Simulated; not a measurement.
## TiS2 (P-3m1): zone-centre modes under pressure

Wanted: Grüneisen parameters and pressure coefficients of the modes of TiS2 (P-3m1).

Program: an electronic-structure code. Level of theory: DFT PBEsol+D3(BJ), scalar-relativistic, plane waves, PAW; PAW set soft_1. Results are calculated unless marked as measured.

The database entry behind the starting cell is an old determination (1949), so it need not match the best structure at ambient conditions.

### 1. The structure

The structure is trigonal, space group P-3m1 (No. 164). Conventional cell: a = 3.412 Å, b = 3.412 Å, c = 5.695 Å, α = 90.00°, β = 90.00°, γ = 120.00°. S has 3 Ti at 2.43 Å nearest. Ti has 6 S at 2.43 Å nearest. Farther neighbours and most contacts between anions are not listed.

### 2. Bringing the structure to rest

Harmonic phonons are second derivatives at a point where the forces vanish, and they are wanted at zero stress, so atoms and cell are relaxed first.

input.yaml reads:

```yaml
crystal:
  lattice:
    - [3.412, 0.0, 0.0]
    - [-1.706, 2.9548786777, 0.0]
    - [0.0, 0.0, 5.695]
  atoms:
    - { symbol: S, position: [0.33333333, 0.66666667, 0.25] }
    - { symbol: S, position: [0.66666667, 0.33333333, 0.75] }
    - { symbol: Ti, position: [0.0, 0.0, 0.0] }
kpoints:
  mp_grid: { grid: [15, 15, 8] }
hamiltonian:
  xc: pbesol
  dispersion: d3bj
  pseudopotentials: { kind: paw, paw: { folder: soft_1 }, xc_functional: pbe }
scf:
  occupations: { method: gaussian, width: 0.1 }
output:
  forces: true
  stress: true
  eigenvalues: true
relax:
  adjacent_minimum: "off"
  f_tol: 0.005
  max_steps: 80
  cell: { stress_tol: 0.05 }
```

Launch:

```
$ dft run input.yaml --threads 4 --pin off --max-ram 10240MiB --backend cpu --events-out ev --progress --plain --runs-dir out
```

Numbers of over 12 decimals in the logs are rounded to 6 here.

The log of the run:

```text
Engine: dft, aarch64-unknown-linux-gnu
Pseudopotentials: kind: paw
Pseudopotential: S, paw, valence charge 6, recommended cutoff 420 eV (normal), soft_1/S.paw
Pseudopotential: Ti, paw, valence charge 12, recommended cutoff 420 eV (normal), soft_1/Ti.paw
Functional definition: PBEsol
  exchange = pbesol_x
  correlation = pbesol_c
Crystal: 3 atoms, lattice volume = 57.417 Å³
Basis set: ecut = 420 eV, 1123 PW (Γ), exchange–correlation on 48×48×80 points (8 copies of the dense FFT grid, shifted against one another)
Bands: 16, of which v1, the nominal top of the filled ones, is band 12 counted from 1 (11 counted from 0)
Symmetry: 12 space group operations
Space group: P-3m1 (ITA 164), of the structure as read, at distance tolerance 3.9e-5 Å
k-points: 192 of 1800
Non-local potential: S, projectors of the file, l = 0: 2, l = 1: 2, l = 2: 1
Non-local potential: Ti, projectors of the file, l = 0: 3, l = 1: 2, l = 2: 3, l = 3: 1
PAW form: soft (Blöchl's): semilocal exchange-correlation on the pseudo side does not see the compensation charge
PAW frozen core: S, regenerated for the run's functional, and the local potential with it (the file was generated under x = pbe(κ = 0.804, μ = 0.219515), c = pbe(β = 0.066725))
PAW frozen core: Ti, regenerated for the run's functional, and the local potential with it (the file was generated under x = pbe(κ = 0.804, μ = 0.219515), c = pbe(β = 0.066725))
PAW one-centre angular grid: S, 110 points (default); XC on 64 Gauss nodes
PAW one-centre angular grid: Ti, 590 points (default); XC on 64 Gauss nodes
Initial density: superposition of atomic densities (chi_scale 0.1, normalization cell, long waves kept (reshape's long-wave potential 0.06 eV rms))
Initial wavefunctions: pseudopotential atomic-orbital guess
Functional: x = pbesol(κ = 0.804, μ = 0.123457), c = pbesol(β = 0.046)
SCF iter   1: F=—  HF=-4250.374035 eV  |F-HF|=—  |Δ(HF+E_count)|=         —  Δρ=8.55e-2  dr2=1.32e1  ethr=3.10e-3  ⟨swp⟩=6.0  Hψ=17554  notcnv=0
preconditioner: auto → Kerker (q_TF=auto, 2.359 Å⁻¹)  [metal: Δε(μ)=0.015 eV  Ē_g=6.393 eV  σ=0.100 eV  W_gap=0.08  n_scr=10 (ndim 8)  ℏωp=19.6 eV  f_vac=0.000  D(μ)=1.58/eV (n_scr^D=10)]
SCF iter   2: F=—  HF=-4249.341716 eV  |F-HF|=—  |Δ(HF+E_count)|=    1.03e0  Δρ=4.44e-2  dr2=4.38e0  ethr=3.10e-3  ⟨swp⟩=2.7  Hψ=5506  notcnv=0  defer=1
SCF iter   3: F=—  HF=-4248.743862 eV  |F-HF|=—  |Δ(HF+E_count)|=   5.98e-1  Δρ=9.26e-3  dr2=1.74e-1  ethr=3.10e-3  ⟨swp⟩=3.0  Hψ=5322  notcnv=0  defer=2
SCF iter   4: F=—  HF=-4248.717328 eV  |F-HF|=—  |Δ(HF+E_count)|=   2.65e-2  Δρ=3.67e-3  dr2=1.42e-2  ethr=7.24e-4  ⟨swp⟩=2.1  Hψ=5143  notcnv=0
SCF iter   5: F=—  HF=-4248.717257 eV  |F-HF|=—  |Δ(HF+E_count)|=   7.07e-5  Δρ=1.61e-3  dr2=2.25e-3  ethr=5.93e-5  ⟨swp⟩=2.0  Hψ=4999  notcnv=0
SCF iter   6: F=—  HF=-4248.717617 eV  |F-HF|=—  |Δ(HF+E_count)|=   3.60e-4  Δρ=4.87e-4  dr2=1.96e-4  ethr=9.37e-6  ⟨swp⟩=2.3  Hψ=4303  notcnv=0
SCF iter   7: F=—  HF=-4248.717643 eV  |F-HF|=—  |Δ(HF+E_count)|=   2.57e-5  Δρ=8.83e-5  dr2=6.93e-6  ethr=8.16e-7  ⟨swp⟩=2.4  Hψ=4882  notcnv=0
SCF iter   8: F=—  HF=-4248.717637 eV  |F-HF|=—  |Δ(HF+E_count)|=   5.85e-6  Δρ=1.99e-5  dr2=2.99e-7  ethr=2.89e-8  ⟨swp⟩=2.3  Hψ=4557  notcnv=0
SCF iter   9: F=-4248.717637 eV  HF=-4248.717637 eV  |F-HF|=3.74e-8  |Δ(HF+E_count)|=   2.42e-7  Δρ=8.19e-6  dr2=5.76e-8  ethr=4.17e-10  ⟨swp⟩=6.4  Hψ=14488  notcnv=0
SCF 1 converged in 9 iterations: F = -4248.717637 eV  dr2 = 5.76e-8
  greatest PAW one-centre occupation: 0.998 electrons in one spin orbital (limit 2), on the Ti atom at site 2 (counted from 0), in its partial waves of l = 0
relax step   1: F+E_penalty+E_count = -4248.71763718 eV  Δ(F+E_penalty+E_count) = +0.000e0 eV  max|allowed force component| = 2.742e-1 eV/Å  Δτ_max = 0.0000 Å  P = -6.424 GPa  Ω = 57.417 Å³  (9 SCF iters, dr2 threshold 1.00e-7 eV, accepted)
Crystal: 3 atoms, lattice volume = 50.247 Å³
Basis set: ecut = 420 eV, 1003 PW (Γ), exchange–correlation on 48×48×80 points (8 copies of the dense FFT grid, shifted against one another)
Initial density: handed on by an earlier stage of this run
Initial wavefunctions: those handed on with the density
SCF iter   1: F=—  HF=-4248.964906 eV  |F-HF|=—  |Δ(HF+E_count)|=         —  Δρ=2.43e-2  dr2=9.41e-1  ethr=3.10e-3  ⟨swp⟩=6.4  Hψ=17416  notcnv=0
preconditioner: auto → Kerker (q_TF=auto, 2.412 Å⁻¹)  [metal: Δε(μ)=0.069 eV  Ē_g=7.224 eV  σ=0.100 eV  W_gap=0.37  n_scr=10 (ndim 8)  ℏωp=21.0 eV  f_vac=0.000  D(μ)=0.92/eV (n_scr^D=2)]
SCF iter   2: F=—  HF=-4248.885378 eV  |F-HF|=—  |Δ(HF+E_count)|=   7.95e-2  Δρ=1.28e-2  dr2=3.17e-1  ethr=3.10e-3  ⟨swp⟩=2.0  Hψ=5319  notcnv=0  defer=2
SCF iter   3: F=—  HF=-4248.840065 eV  |F-HF|=—  |Δ(HF+E_count)|=   4.53e-2  Δρ=2.37e-3  dr2=6.27e-3  ethr=1.32e-3  ⟨swp⟩=2.1  Hψ=4599  notcnv=0  defer=2
SCF iter   4: F=—  HF=-4248.839036 eV  |F-HF|=—  |Δ(HF+E_count)|=   1.03e-3  Δρ=7.93e-4  dr2=5.50e-4  ethr=2.61e-5  ⟨swp⟩=2.5  Hψ=4311  notcnv=0  defer=2
SCF iter   5: F=—  HF=-4248.839048 eV  |F-HF|=—  |Δ(HF+E_count)|=   1.28e-5  Δρ=2.85e-4  dr2=4.01e-5  ethr=2.29e-6  ⟨swp⟩=2.1  Hψ=4466  notcnv=0  defer=2
SCF iter   6: F=—  HF=-4248.839054 eV  |F-HF|=—  |Δ(HF+E_count)|=   5.98e-6  Δρ=5.14e-5  dr2=1.77e-6  ethr=1.67e-7  ⟨swp⟩=2.5  Hψ=5158  notcnv=0  defer=2
SCF iter   7: F=-4248.839056 eV  HF=-4248.839055 eV  |F-HF|=7.31e-8  |Δ(HF+E_count)|=   1.02e-6  Δρ=1.54e-5  dr2=1.43e-7  ethr=1.25e-9  ⟨swp⟩=7.8  Hψ=15821  notcnv=0
SCF 2 converged in 7 iterations: F = -4248.839056 eV  dr2 = 1.43e-7
relax step   2: F+E_penalty+E_count = -4248.83905557 eV  Δ(F+E_penalty+E_count) = -1.214e-1 eV  max|allowed force component| = 2.799e-1 eV/Å  Δτ_max = 0.1202 Å  P = -0.973 GPa  Ω = 50.247 Å³  energy of the carried Pulay correction = +1.459e-3 eV  (7 SCF iters, dr2 threshold 3.00e-7 eV, accepted)
Crystal: 3 atoms, lattice volume = 50.181 Å³
Basis set: ecut = 420 eV, 989 PW (Γ), exchange–correlation on 48×48×80 points (8 copies of the dense FFT grid, shifted against one another)
iter 1 solved again at ethr=1.09e-5 eV; its pass at ethr=3.10e-3 eV (dr2=2.61e-3 eV) is discarded
SCF iter   1: F=—  HF=-4248.849477 eV  |F-HF|=—  |Δ(HF+E_count)|=         —  Δρ=1.78e-3  dr2=2.28e-3  ethr=1.09e-5  ⟨swp⟩=2.0  Hψ=22941  notcnv=0
preconditioner: auto → Kerker (q_TF=auto, 2.413 Å⁻¹)  [metal: Δε(μ)=0.018 eV  Ē_g=7.475 eV  σ=0.100 eV  W_gap=0.10  n_scr=10 (ndim 8)  ℏωp=21.0 eV  f_vac=0.000  D(μ)=0.56/eV (n_scr^D=2)]
SCF iter   2: F=—  HF=-4248.849307 eV  |F-HF|=—  |Δ(HF+E_count)|=   1.70e-4  Δρ=9.76e-4  dr2=6.74e-4  ethr=9.50e-6  ⟨swp⟩=1.1  Hψ=3100  notcnv=0
SCF iter   3: F=—  HF=-4248.849251 eV  |F-HF|=—  |Δ(HF+E_count)|=   5.65e-5  Δρ=1.07e-4  dr2=6.23e-6  ethr=2.81e-6  ⟨swp⟩=2.0  Hψ=3684  notcnv=0
SCF iter   4: F=—  HF=-4248.849244 eV  |F-HF|=—  |Δ(HF+E_count)|=   6.23e-6  Δρ=2.25e-5  dr2=3.20e-7  ethr=2.60e-8  ⟨swp⟩=2.3  Hψ=4486  notcnv=0
iter 5 did not close the SCF: its close was put off for the readings that it lacked (scf_convergence_deferred on its scf_iter line)
SCF iter   5: F=-4248.849244 eV  HF=-4248.849244 eV  |F-HF|=4.20e-9  |Δ(HF+E_count)|=   5.21e-9  Δρ=5.76e-6  dr2=2.83e-8  ethr=1.33e-9  ⟨swp⟩=2.4  Hψ=4701  notcnv=0
SCF iter   6: F=-4248.849244 eV  HF=-4248.849244 eV  |F-HF|=2.95e-10  |Δ(HF+E_count)|=   3.81e-9  Δρ=1.96e-6  dr2=3.25e-9  ethr=1.18e-10  ⟨swp⟩=2.7  Hψ=10730  notcnv=0
SCF 3 converged in 6 iterations: F = -4248.849244 eV  dr2 = 3.25e-9
relax step   3: F+E_penalty+E_count = -4248.84924443 eV  Δ(F+E_penalty+E_count) = -1.019e-2 eV  max|allowed force component| = 4.644e-2 eV/Å  Δτ_max = 0.0158 Å  P = +0.431 GPa  Ω = 50.181 Å³  energy of the carried Pulay correction = +1.473e-3 eV  (6 SCF iters, dr2 threshold 3.00e-7 eV, accepted)
[...]
relax step   4: F+E_penalty+E_count = -4248.84948019 eV  Δ(F+E_penalty+E_count) = -2.358e-4 eV  max|allowed force component| = 7.134e-3 eV/Å  Δτ_max = 0.0023 Å  P = -0.048 GPa  Ω = 50.322 Å³  energy of the carried Pulay correction = +1.442e-3 eV  (6 SCF iters, dr2 threshold 3.00e-7 eV, accepted)
[...]
relax step   5: F+E_penalty+E_count = -4248.84948378 eV  Δ(F+E_penalty+E_count) = -3.588e-6 eV  max|allowed force component| = 1.051e-3 eV/Å  Δτ_max = 0.0011 Å  P = -0.011 GPa  Ω = 50.337 Å³  energy of the carried Pulay correction = +1.439e-3 eV  (6 SCF iters, dr2 threshold 9.98e-9 eV, accepted)
Basis set: ecut = 420 eV, 989 PW (Γ), exchange–correlation on 48×48×72 points (8 copies of the dense FFT grid, shifted against one another)
Initial wavefunctions: pseudopotential atomic-orbital guess (no wavefunctions were taken with the density)
iter 1 solved again at ethr=8.14e-7 eV; its pass at ethr=3.10e-3 eV (dr2=1.95e-4 eV) is discarded
SCF iter   1: F=—  HF=-4248.847859 eV  |F-HF|=—  |Δ(HF+E_count)|=         —  Δρ=1.38e-4  dr2=1.01e-6  ethr=8.14e-7  ⟨swp⟩=3.7  Hψ=26190  notcnv=0
SCF iter   2: F=—  HF=-4248.847860 eV  |F-HF|=—  |Δ(HF+E_count)|=   9.80e-7  Δρ=7.49e-5  dr2=3.70e-7  ethr=4.21e-9  ⟨swp⟩=3.0  Hψ=6090  notcnv=0
SCF iter   3: F=—  HF=-4248.847861 eV  |F-HF|=—  |Δ(HF+E_count)|=   9.98e-7  Δρ=5.10e-6  dr2=4.82e-9  ethr=1.54e-9  ⟨swp⟩=2.5  Hψ=5455  notcnv=0
SCF iter   4: F=—  HF=-4248.847861 eV  |F-HF|=—  |Δ(HF+E_count)|=   3.41e-9  Δρ=1.55e-6  dr2=1.60e-9  ethr=2.01e-11  ⟨swp⟩=2.1  Hψ=4435  notcnv=0
SCF iter   5: F=—  HF=-4248.847861 eV  |F-HF|=—  |Δ(HF+E_count)|=  4.09e-11  Δρ=4.38e-7  dr2=1.15e-10  ethr=6.67e-12  ⟨swp⟩=2.1  Hψ=4343  notcnv=0
SCF iter   6: F=-4248.847861 eV  HF=-4248.847861 eV  |F-HF|=3.64e-12  |Δ(HF+E_count)|=  9.09e-13  Δρ=1.01e-7  dr2=8.47e-12  ethr=1.00e-12  ⟨swp⟩=7.5  Hψ=15808  notcnv=0
SCF 6 converged in 6 iterations: F = -4248.847861 eV  dr2 = 8.47e-12
relax step   6: F+E_penalty+E_count = -4248.84786057 eV  Δ(F+E_penalty+E_count) = +1.623e-3 eV  max|allowed force component| = 1.650e-3 eV/Å  Δτ_max = 0.0000 Å  P = -0.003 GPa  Ω = 50.337 Å³  stress off target by 1.38e-2 GPa  SCF on the basis re-selected at this cell (its energy is not comparable with the rows above)  (6 SCF iters)
basis re-selected at this cell: Δ(F+E_penalty+E_count) = +1.623e-3 eV, ΔP = +0.008 GPa vs the last step (what re-selecting the basis moved, of the pressure what is left beyond the Pulay correction that the steps carried, after the strain that the cell walked since its last selection, with what the two solves' SCF thresholds leave and, on support functions, any second-order correction that the steps lacked; it is no measure of the basis error at this ecutwfc). The dense FFT grid was sized anew with the basis: this SCF ran on 24×24×36 points, the steps before it on 24×24×40, so part of this shift can come from that change (see relax.cell in the input reference). [rest of the remark cut]
SCF converged after 6 iterations
Free energy (F): -4248.847861 eV
Harris-Foulkes:  -4248.847861 eV  (|F-HF|=3.64e-12)
Internal energy: -4248.845000 eV  (E = F + TS)
E sigma→0 (E₀):  -4248.846430 eV
Entropy (-TS):   -0.002860 eV (-0.953 meV/atom)
Fermi energy:    9.567785 eV
--- Per-component energies (eV) ---
  E_band       = -172.082404
  E_kinetic    = 493.310844
  E_local      = -1442.773956  (includes V_loc(G=0)·N_el)
  E_nonlocal   = 130.438963
  E_hartree    = 575.345472
  E_xc         = -292.971539
  E_vxc        = -312.432101  (∫ρ·V_xc dr)
  E_paw        = -2200.921663  (= ΣΔE_a)
  E_vpaw       = -191.317014  (= ΣTr[D̂ρ^β])
  E_aug_tail   = -0.000076  (compensation charges beyond the density's cutoff)
  E_ewald      = -1510.394688
  E_disp       = -1.141639  (pairwise vdW)
  E_core_change = 0.263283  (= ΣΔE_core)
  E_smearing   = -0.002860  (= −TS)
  E_closure    = -0.000000  (closes the sum)
  Σ components = -4248.847861   (vs F -4248.847861, Δ=0.00e0)
--- Forces (eV/Å), atoms counted from 1 ---
  atom   1  S      0.00000000     0.00000000     0.00165029
  atom   2  S     -0.00000000    -0.00000000    -0.00165029
  atom   3  Ti     0.00000000     0.00000000     0.00000000
  max |Σ_I F_I| component: 1.85e-17 eV/Å
--- Stress (GPa, compression-positive) ---
        0.002887       0.000000      -0.000000
        0.000000       0.002887       0.000000
       -0.000000       0.000000      -0.013758
  P = ⅓ Tr σ = -0.0027 GPa (-0.027 kbar)
--- Band table (eV; the first three rows and the last of 192) ---
  k-point 0: bands = [... 8 lower, 6.8242, 9.9223, 9.9223, 10.0591, 10.2107, 10.2107, 10.4199, 13.1136]
  k-point 1: bands = [... 8 lower, 6.8380, 9.3997, 9.8579, 9.8579, 10.2067, 10.2067, 10.8264, 13.2085]
  k-point 2: bands = [... 8 lower, 6.8724, 8.4099, 9.7149, 9.7149, 10.1921, 10.1921, 11.1397, 13.4361]
  k-point 191: bands = [... 8 lower, 5.6678, 5.9179, 7.3553, 7.3553, 11.0802, 11.1337, 11.1337, 13.8501]
--- Relaxed structure (5 steps of the walk, 5 accepted, 1 SCFs on fresh bases) ---
  F+E_penalty+E_count = -4248.84786057 eV   max|allowed force component| = 1.650e-3 eV/Å   (the final SCF, on the basis selected at the relaxed cell)
  cell:  # Å, volume = 50.3367 Å³
    - [3.297659, 0, -3.5978986151074777e-17]
    - [-1.648829, 2.855856, 1.7989493075537394e-17]
    - [-6.00528505658864e-17, 0, 5.344940]
  atoms:
    - { symbol: S, position: [0.333333, 0.666667, 0.268532] }
    - { symbol: S, position: [0.666667, 0.333333, 0.731468] }
    - { symbol: Ti, position: [0, 0, 0] }
```

Wall time 16 s (4 threads of Arm Neoverse V1, shared host); peak memory 0.5 GiB; 61 s of CPU time.

Step by step:

```
step  energy less that of the first step (eV)  largest force component (eV/Å)  pressure (GPa)  volume (Å³)
   1                                   0.0000                          0.2742           -6.42        57.42
   2                                  -0.1214                          0.2799           -0.97        50.25
   3                                  -0.1316                          0.0464            0.43        50.18
   4                                  -0.1318                          0.0071           -0.05        50.32
   5                                  -0.1318                          0.0011           -0.01        50.34
  6*                                  -0.1302                          0.0016            0.00        50.34
```

Relaxation steps marked * repeat the geometry before them on a plane-wave basis chosen anew for their cell, so energy and pressure can jump there.

The run keeps the 12 symmetry operations that it works with, so distortions that break them were not tested.

```
conventional cell, symmetrised  before  after   change
                         a (Å)   3.412  3.298   -3.4 %
                         b (Å)   3.412  3.298   -3.4 %
                         c (Å)   5.695  5.345   -6.1 %
              volume (Å³/atom)   19.14  16.78  -12.3 %
```

The atoms that moved most (Å, as changes of fractional coordinates times the final cell):

```
atom     dx     dy      dz  length
  S2  0.000  0.000  -0.099   0.099
  S1  0.000  0.000   0.099   0.099
```

The relaxed structure:

```xyz
3
Lattice="3.2977 0.0000 0.0000 -1.6488 2.8559 0.0000 0.0000 0.0000 5.3449" Properties=species:S:1:pos:R:3 pbc="T T T"
S     0.0000    1.9039    1.4353
S     1.6488    0.9520    3.9097
Ti    0.0000    0.0000    0.0000
```

Numbers from this step:

| Quantity | Value |
| --- | --- |
| pressure | -0.002661 GPa |
| volume per atom | 16.78 Å³ |
| gap on the k-mesh | 0 eV |

In this step the volume went from 19.14 to 16.78 Å³/atom.

### 3. Bringing the structure to rest

The relaxation is repeated from its end on the same settings, as a check that it has come to rest.

input.yaml, the sections that differ from step 2:

```yaml
crystal:
  lattice:
    - [3.2976587802, 0.0, 0.0]
    - [-1.6488293901, 2.8558562767, 0.0]
    - [0.0, 0.0, 5.3449399713]
  atoms:
    - { symbol: S, position: [0.3333333333, 0.6666666667, 0.2685321793] }
    - { symbol: S, position: [0.6666666667, 0.3333333333, 0.7314678207] }
    - { symbol: Ti, position: [0.0, 0.0, 0.0] }
# kpoints, hamiltonian, scf, output, relax: as in step 2
```

The log of the run:

```text
[...]
Crystal: 3 atoms, lattice volume = 50.337 Å³
Basis set: ecut = 420 eV, 989 PW (Γ), exchange–correlation on 48×48×72 points (8 copies of the dense FFT grid, shifted against one another)
Bands: 16, of which v1, the nominal top of the filled ones, is band 12 counted from 1 (11 counted from 0)
Symmetry: 12 space group operations
[...]
k-points: 192 of 1800
[...]
--- Relaxed structure (1 steps of the walk, 1 accepted, 1 SCFs on fresh bases) ---
[...]
cell:  # Å, volume = 50.3367 Å³
    - [3.297659, 0.0, 0.0]
    - [-1.648829, 2.855856, 0.0]
    - [0.0, 0.0, 5.3449399713]
  atoms:
    - { symbol: S, position: [0.333333, 0.666667, 0.2685321793] }
    - { symbol: S, position: [0.666667, 0.333333, 0.7314678207] }
    - { symbol: Ti, position: [0.0, 0.0, 0.0] }
[key lines of the parts left out:]
SCF converged after 6 iterations
Free energy (F): -4248.847861 eV
Fermi energy:    9.567785 eV
P = ⅓ Tr σ = -0.0027 GPa (-0.027 kbar)
```

Run time: 5.6 s. Hardware: 4 threads; peak memory 0.45 GiB.

Little changed from the start: no atom moved by 0.005 Å and no cell edge by 0.1 %.

This step gave:

| Quantity | Value |
| --- | --- |
| pressure | -0.002666 GPa |

In this step the volume went from 16.78 to 16.78 Å³/atom.

### 4. Tight relaxation

Phonons need small forces and stress, so the relaxation is finished with tight tolerances on 15×15×8 k points.

Changes to input.yaml since step 3:

```diff
@@ -16,3 +16,3 @@
 scf:
-  occupations: { method: gaussian, width: 0.1 }
+  occupations: { method: methfessel_paxton, width: 0.2 }
 output:
@@ -23,4 +23,4 @@
   adjacent_minimum: "off"
-  f_tol: 0.005
-  max_steps: 80
-  cell: { stress_tol: 0.05 }
+  f_tol: 0.001
+  max_steps: 60
+  cell: { stress_tol: 0.01 }
```

The log of the run:

```text
[...]
Crystal: 3 atoms, lattice volume = 50.337 Å³
Basis set: ecut = 420 eV, 989 PW (Γ), exchange–correlation on 48×48×72 points (8 copies of the dense FFT grid, shifted against one another)
Bands: 16, of which v1, the nominal top of the filled ones, is band 12 counted from 1 (11 counted from 0)
Symmetry: 12 space group operations
[...]
k-points: 192 of 1800
[...]
--- Relaxed structure (3 steps of the walk, 3 accepted, 1 SCFs on fresh bases) ---
[...]
cell:  # Å, volume = 50.3201 Å³
    - [3.297751, 0, -1.3130808241737703e-19]
    - [-1.648876, 2.855936, 0]
    - [-2.1282790762864885e-19, 0, 5.342873]
  atoms:
    - { symbol: S, position: [0.333333, 0.666667, 0.268615] }
    - { symbol: S, position: [0.666667, 0.333333, 0.731385] }
    - { symbol: Ti, position: [0, 0, 0] }
[key lines of the parts left out:]
SCF converged after 5 iterations
Free energy (F): -4248.845965 eV
Fermi energy:    9.576866 eV
P = ⅓ Tr σ = -0.0006 GPa (-0.006 kbar)
```

Elapsed: 9.6 s, on 4 threads; peak memory 0.45 GiB.

Little changed from the start: no atom moved by 0.005 Å and no cell edge by 0.1 %.

Numbers from this step:

* pressure: -5.80e-4 GPa
* volume per atom: 16.77 Å³

The largest force component left is 0.070 meV/Å and the pressure is -0.001 GPa, within the tolerances set. The cell now holds 16.77 Å³/atom.

(Part 1 of 3 ends here.)

[Logs are printed without paths, hosts, clocks, repeated set-up lines and the standing remarks that a program may print on its own settings, such as how far it seeks lower states.]

[Hosts, paths, dates, database ids (printed as entryN), source tags and the programs' standing remarks are cut or masked in the printed files.]
